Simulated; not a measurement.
Records of electronic-structure calculations.

## Lattice dynamics of LuN (Fm-3m)

Symmetry: Fm-3m, No. 225, cubic system. The conventional cell has a = 4.702 Å, b = 4.702 Å, c = 4.702 Å, α = 90.00°, β = 90.00°, γ = 90.00°. Lu has 6 N at 2.35 Å nearest. N has 6 Lu at 2.35 Å nearest. Farther neighbours and most contacts between anions are not listed.

```
Lu N
1.0
     0.00000    2.35087    2.35087
     2.35087    0.00000    2.35087
     2.35087    2.35087    0.00000
Lu N
1 1
Direct
  0.00000 0.00000 0.00000
  0.50000 0.50000 0.50000
```

- method: DFT PBEsol, scalar-relativistic, plane waves, PAW; PAW set soft_1
- program: unnamed code
- settings of one run: cutoff 420 eV, 16×16×16 k-mesh, 4×4×4 q-mesh, Methfessel-Paxton occupations, smearing width 0.2 eV, PAW set soft 1
- cost: 4 runs, 7.7 min in all on 4 threads of Arm Neoverse V2, shared host (the runs of this entry)
- notes: The program’s warnings: eigensolver not converged. With no gap, or one that is small against the smearing, the frequencies hang on the k mesh and the smearing, most of all near Kohn anomalies. Spin-orbit coupling is left out, which can matter for the heavy elements here. The PAW files were made for PBE and serve the other functionals too. A phonon run warned that its eigensolver left some bands unconverged in a pass. These are harmonic frequencies at zero temperature: anharmonic shifts, linewidths and thermal expansion are left out.
- space group after relaxation (within 0.01 Å): Fm-3m
- volume per atom: 13.0 Å³
- electronic character: no gap on this mesh
- highest optical mode at the zone centre (no LO-TO term): 235 cm⁻¹
- lowest optical zone-centre mode: 235 cm⁻¹
- lowest mode on the q mesh (acoustic modes at Γ apart): 82.2 cm⁻¹
- highest frequency on the path or at a solved wavevector: 601 cm⁻¹
- zero-point energy per atom: 54.1 meV
- heat capacity at 300 K: 20.7 J/(mol atoms K)
- vibrational entropy at 300 K: 23.7 J/(mol atoms K)
- Debye temperature (second moment): 620 K
- imaginary modes on the 4×4×4 q mesh: none

The structure is a minimum as far as tested: no mode is imaginary at the 8 irreducible wavevectors of the 4×4×4 mesh, and the softest away from the acoustic zeros lies at 82 cm⁻¹. The optical modes at Γ form one degenerate level at 235 cm⁻¹.

[Logs are printed without paths, hosts, clocks, repeated set-up lines and the standing remarks that a program may print on its own settings, such as how far it seeks lower states.]

[Hosts, paths, dates, database ids (printed as entryN), source tags and the programs' standing remarks are cut or masked in the printed files.]
